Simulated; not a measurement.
**Formation energy and levels of the substitutional impurity Al_Ti in K2TiF6 (P-3m1)**

Aim: at which Fermi levels does Al_Ti in K2TiF6 (P-3m1) change its charge? The model is a cell of 54 host atoms with 1 Ti taken out and 1 Al put in.

Method: place-levels on PBEsol runs: charge-transition levels and formation energies with image-charge correction and potential alignment at the atomic sites.

### Step 1. Starting point

The cell holds 54 atoms: 12 K, 5 Ti, 36 F and 1 Al. Its edges and angles: a = 9.892 Å, b = 9.892 Å, c = 9.271 Å, α = 90.0°, β = 90.0°, γ = 120.0°. It derives from K2TiF6 (space group P-3m1). Nearest the centre at fractional (0.333, 0.667, 0.500): Al35 at 0.00 Å, F47 at 1.87 Å, F49 at 1.87 Å, F16 at 1.87 Å, F53 at 1.87 Å, F11 at 1.87 Å, F14 at 1.87 Å, K1 at 3.58 Å.

The host's dielectric constants go in as inputs: (2.35, 2.35, 2.30) for the electrons alone, (9.46, 9.46, 10.69) with the ions, from a response run on this crystal (DFPT, PBEsol) at that run's own cell.

The cell's shortest repeat is 9.3 Å.

### Step 2. The runs of each charge state

A transition level is the Fermi level at which two charge states cost the same, so each charge needs its own total energy, at its own relaxed structure.

Each atom starts 0.05 Å or so off its site in a random direction: a symmetric start keeps its symmetry, and would miss off-centre moves and Jahn–Teller distortions. Forces are taken at one point at (¼, ¼, ¼). The cell holds 1 electron more than the neutral one, with a uniform background that keeps it neutral on the whole.

The sampling was tested on the host first: at the k-points planned (1x1x1 shifted 0.25 0.25 0.25) its energy lies 0.000 eV an atom from the dense-mesh value, under the bound of 0.02 eV set for this test; that bounds the host's error, not the defect's.

One state's input; the others differ in charge, spin, start and seed, and in occupations where the table says so.

qm1.relax/input.yaml reads:

```yaml
crystal:
  lattice:
    - [8.56710139, 4.94621829, 0.0]
    - [-8.56710139, 4.94621829, 0.0]
    - [0.0, 0.0, 9.27079575]
  atoms:
    - { symbol: K, position: [0.0, 0.66666667, 0.34990606] }
    - { symbol: K, position: [0.33333333, 0.33333333, 0.34990606] }
    - { symbol: K, position: [0.66666667, 0.0, 0.34990606] }
[... 7 atom lines left out ...]
    - { symbol: F, position: [0.49040457, 0.66666667, 0.38727706] }
[... 2 atom lines left out ...]
    - { symbol: F, position: [0.33333333, 0.8237379, 0.38727706] }
[... 1 atom line left out ...]
    - { symbol: F, position: [0.1762621, 0.50959543, 0.38727706] }
    - { symbol: F, position: [0.50959543, 0.1762621, 0.38727706] }
[... 2 atom lines left out ...]
    - { symbol: F, position: [0.49040457, 0.8237379, 0.11272294] }
[... 1 atom line left out ...]
    - { symbol: F, position: [0.1762621, 0.66666667, 0.11272294] }
[... 3 atom lines left out ...]
    - { symbol: F, position: [0.33333333, 0.50959543, 0.11272294] }
[... 4 atom lines left out ...]
    - { symbol: K, position: [0.0, 0.33333333, 0.65009394] }
    - { symbol: K, position: [0.33333333, 0.0, 0.65009394] }
    - { symbol: K, position: [0.66666667, 0.66666667, 0.65009394] }
[... 1 atom line left out ...]
    - { symbol: Al, position: [0.33333333, 0.66666667, 0.5] }
[... 2 atom lines left out ...]
    - { symbol: F, position: [0.49040457, 0.66666667, 0.88727706] }
[... 2 atom lines left out ...]
    - { symbol: F, position: [0.33333333, 0.8237379, 0.88727706] }
[... 1 atom line left out ...]
    - { symbol: F, position: [0.1762621, 0.50959543, 0.88727706] }
[... 3 atom lines left out ...]
    - { symbol: F, position: [0.49040457, 0.8237379, 0.61272294] }
[... 1 atom line left out ...]
    - { symbol: F, position: [0.1762621, 0.66666667, 0.61272294] }
[... 3 atom lines left out ...]
    - { symbol: F, position: [0.33333333, 0.50959543, 0.61272294] }
    - { symbol: F, position: [0.66666667, 0.1762621, 0.61272294] }
  host:
    repeats: [1, 1, 2]
    atoms:
      - { symbol: K, position: [0.0, 0.66666667, 0.69981213] }
      - { symbol: K, position: [0.33333333, 0.33333333, 0.69981213] }
      # ... 25 more atoms of the perfect host
total_charge: -1
basis:
  ecutwfc: 420
  xc_grid: 2
hamiltonian:
  xc: pbesol
kpoints:
  mp_grid: { grid: [1, 1, 1], shift: [0.25, 0.25, 0.25] }
scf:
  occupations: { method: fixed }
  max_iter: 80
output:
  forces: true
  charged_corrections:
    epsilon: [2.35, 2.35, 2.3]
    static_epsilon: [9.46, 9.46, 10.69]
    defect_position: [0.333333, 0.666667, 0.5]
relax:
  f_tol: 0.02
  max_steps: 80
  random_displacement: { amplitude: 0.05, seed: 3043 }
checkpoint:
  write: "../qm1.relax.run"
  compress: false
  write_wavefunctions: true
  write_every: 100000
```

Started as:

```
$ dft run input.yaml --threads 4 --pin off --max-ram 7536MiB --backend cpu --events-out ev --progress --plain --runs-dir out
```

The relaxed structure is kept and the sampling changed to a 2×2×2 shifted mesh.

The run of this state that the levels use, under PBEsol:

qm1.point/input.yaml reads:

```yaml
crystal:
  checkpoint: "../qm1.relax.run"
  host: checkpoint
total_charge: -1
basis:
  ecutwfc: 420
  xc_grid: 2
hamiltonian:
  xc: pbesol
kpoints:
  mp_grid: { grid: [2, 2, 2], shift: [0.5, 0.5, 0.5] }
scf:
  occupations: { method: fermi_dirac, width: 0.01 }
  max_iter: 80
output:
  forces: true
  eigenvalues: true
  charged_corrections:
    epsilon: [2.35, 2.35, 2.3]
    static_epsilon: [9.46, 9.46, 10.69]
    defect_position: [0.333333, 0.666667, 0.5]
  eigenstates: { localisation: true }
  populations: true
  band_densities: [{ bands: [v1, v1] }, { bands: [c1, c1] }]
  write_density: true
  write_potential: true
  volumetric_format: npy
checkpoint:
  read: "../qm1.relax.run"
  write: "../qm1.point.run"
  compress: false
  write_wavefunctions: false
  write_every: 100000
```

Relaxations under PBEsol at one point at (¼, ¼, ¼); times on 4 threads of Arm Neoverse V1, shared host:

```csv
charge,moment (μB),occupations,outcome,steps,largest displacement against the far atoms (Å),time
−1,0,fixed,converged,5,0.21,52 s
0,1,fixed,not converged,-,-,2 min
0,1,fermi-dirac,converged,5,0.07,4.4 min
```

Single points under PBEsol at a 2×2×2 shifted mesh; times on 4 threads of Arm Neoverse V1, shared host:

```csv
charge,moment (μB),occupations,outcome,time
−1,0,fermi-dirac,converged,56 s
0,1,fermi-dirac,converged,4.9 min
```

Distances (Å) from Al35 to the nearest atoms after relaxation with PBEsol:

```csv
charge,moment (μB),1.,2.,3.,4.,5.,6.
−1,0,F 1.83,F 1.83,F 1.83,F 1.83,F 1.83,F 1.83
0,1,F 1.81,F 1.81,F 1.81,F 1.81,F 1.81,F 1.81
```

### Step 3. Levels against the band edges, PBEsol

A charged cell interacts with its images and the background, and its potential has another zero than the host's. place-levels removes the first by a point-charge model, screened by the static dielectric constant since the ions have relaxed around the charge, and the second by comparing potentials at atoms far from the defect.

The host is a run of the defect-free crystal in the same cutoffs, grids and k-points, so that basis and sampling errors cancel in part in the differences. Its band edges come from a run of the primitive cell that searches the zone for them. The host is run in a cell of 27 atoms on a matching mesh. Chemical potentials are energies per atom of Ti (hcp) and Al (fcc), run with the same functional and cutoff.

levels.point.yaml reads:

```yaml
host:
  run: host.point.run
  levels_from: { run: edges.point.run }
states: [qm1.point.run, q0_M1.point.run]
geometry_from:
  qm1.point.run: qm1.relax.run
  q0_M1.point.run: q0_M1.relax_smeared.run
  host.point.run: host.relax.run
chemical_potentials:
  Ti:
    energy: -2473.896292
    dataset: "<sha256 of the dataset>"
  Al:
    energy: -524.553864
    dataset: <sha256 of the dataset>
epsilon: [2.35, 2.35, 2.3]
static_epsilon: [9.46, 9.46, 10.69]
vertical:
  - { from: qm1.point.run, to: qm1.point_neutral.run }
```

Started as:

```
$ dft place-levels levels.point.yaml -- --threads 4 --pin off --max-ram 7536MiB
```

Numbers of over 12 decimals in the logs are rounded to 6 here.

Log:

```text
[... repeated set-up lines and file paths are left out, and long positions are rounded to six places ...]
(0/-1) 0.813 eV above the valence edge, 4.194 eV under the conduction edge
formation energy of charge 0: +3.888 eV with the Fermi level at the valence edge
formation energy of charge -1: +4.701 eV with the Fermi level at the valence edge
vertical -1 to 0: no energy, since no alignment is typed
  the change from vertical[0].from (qm1.point.run) to vertical[0].to (qm1.point_neutral.run): by its potential at epsilon [2.35, 2.35, 2.3] it stands at 0.333 0.667 0.499, with an rms radius of about 3.1 Å (1.8 1.8 1.9 Å across the planes of the cell's [...]
  edges by pbesol of host.levels_from (edges.point.run), its mesh sampled to repeats of 27.81 Å (the valence edge +0.006 eV and the conduction edge -0.024 eV from those of the host's own run), gap 5.007 eV; the host is sampled to repeats of 19.78 Å
  the defect's cells are sampled to repeats of 19.78 Å, like sampling
  charge 0: +0.000 eV for its dipole among its images, +0.000 omitted
  states[1] (q0_M1.point.run): levels filled in part (TS 0.014 eV): its energy is of no whole electron's
  charge -1: -59972.1617 eV with its correction of +0.402 eV, at epsilon [9.46, 9.46, 10.69], aligned at sites: -0.1759 eV, mean over 23 atomic sites at or beyond 4.64 Å from the defect at [0.3333, 0.6667, 0.5000], with -0.005329 for the charge's moments and [...]
  of states[0] (qm1.point.run): it parts from the run at its places by a charge that spreads by about 1.9 Å along one vector (1.6 Å or more is wide), by its potential at epsilon [2.35, 2.35, 2.3], taken for that of held ions (one typed too small widens it), [...]
  of vertical[0].from (qm1.point.run): it parts from the run at its places by a charge that spreads by about 1.9 Å along one vector (1.6 Å or more is wide), by its potential at epsilon [2.35, 2.35, 2.3], taken for that of held ions (one typed too small widens [...]
  vertical[0].to (qm1.point_neutral.run): levels filled in part (TS 0.018 eV): its energy is of no whole electron's
```

Elapsed: 0.22 s, on 4 threads of Arm Neoverse V1, shared host.

Levels between the charges placed, in eV above the valence top:

```csv
,gap (eV),(0/−1)
PBEsol,5.01,0.81
```

Corrections by state:

```csv
charge,moment (μB),image terms and alignment (eV),band filling (eV),ε used,"over the lowest of its charge, as the program ranks them, band filling apart (eV)"
0,1.0,0.000,-,-,0.000
−1,0.0,0.402,-,"principal values (9.46, 9.46, 10.69)",0.000
```

The charged structures listed were also run neutral, and place-levels reads from each pair, by the potential or the spins, how wide the charge is by which they differ; that can be the carrier of either run.

```csv
charge,rms radius (Å),spread where it is widest against the cell (Å),wide from (Å),reading
−1,3.1,1.93,1.61,wide
```

The neutral runs of these pairs need not share the spin of the lowest neutral state, and very wide values only mean spread over the cell.

From the program's caveats on the states, each cut to its opening words:

- charge −1: it parts from the run at its places by a charge that spreads by about 1.9 Å along one vector (1.6 Å or more is wide), by its potential at epsilon [2.35, 2.35, [...]
- charge −1: its alignment with the host at atomic sites is doubtful: the mean over the far sites moves by -0.1179 eV from their farther parts to their nearer, more than [...]

Chemical potentials of the elements' reference phases, run alike. Formation energy by charge state (elemental references; gap 5.01 eV):

```csv
charge,at valence top (eV),at conduction bottom (eV),correction included (eV)
0,3.89,3.89,0.00
−1,4.70,-0.31,0.40
```

```tsv
Fermi level (eV)	lowest formation energy (eV)
0.00	3.89
0.45	3.89
0.91	3.79
1.36	3.34
1.82	2.88
2.27	2.43
2.73	1.97
3.19	1.51
3.64	1.06
4.10	0.60
4.55	0.15
5.01	-0.31
```

### Step 4. Results

- gap of the host: 5.01 eV (PBEsol)
- level (0/minus 1): 0.81 eV above the valence top
- lowest of the charges placed, just above the valence top (0.02 eV): 0
- lowest of the charges placed, just below the conduction bottom (0.02 eV): −1
- lowest formation energy at mid-gap of the charges run, elemental references: 2.20 eV

What this shows: Of the charges placed (−1 and 0), the lowest changes at 0.81 eV (0/−1) above the valence top, in a gap of 5.01 eV. Charges above 0 and below −1 were not placed, so these runs say nothing of levels that involve them. States placed: 0 at 1 μB; −1 at 0 μB. Other spin states or structures, where not listed, weren't placed. Al is taken at its element; compounds, which aren't counted here, bound the chemical potentials and would shift these formation energies. The program doubts the alignment of potentials for at least one state, a sign that the cell is small. Limits: PBEsol makes the gap too small and tends to spread out bound carriers; where a gas molecule sets a chemical potential or the host's formation energy, its binding is uncorrected.

[Logs are printed without paths, hosts, clocks, repeated set-up lines and the standing remarks that a program may print on its own settings, such as how far it seeks lower states.]

[Hosts, paths, dates, database ids (printed as entryN), source tags and the programs' standing remarks are cut or masked in the printed files.]

[Where a table of states has a column of steps, it counts the stored structures, which are thinned; the runs took as many ionic steps or more.]

[A defect's name tells the site on which it was built; relaxed atoms can leave that site.]

[For some hosts the program warned that the k-mesh of the response run may be too coarse for force constants and the static dielectric constant; such warnings are not shown here.]
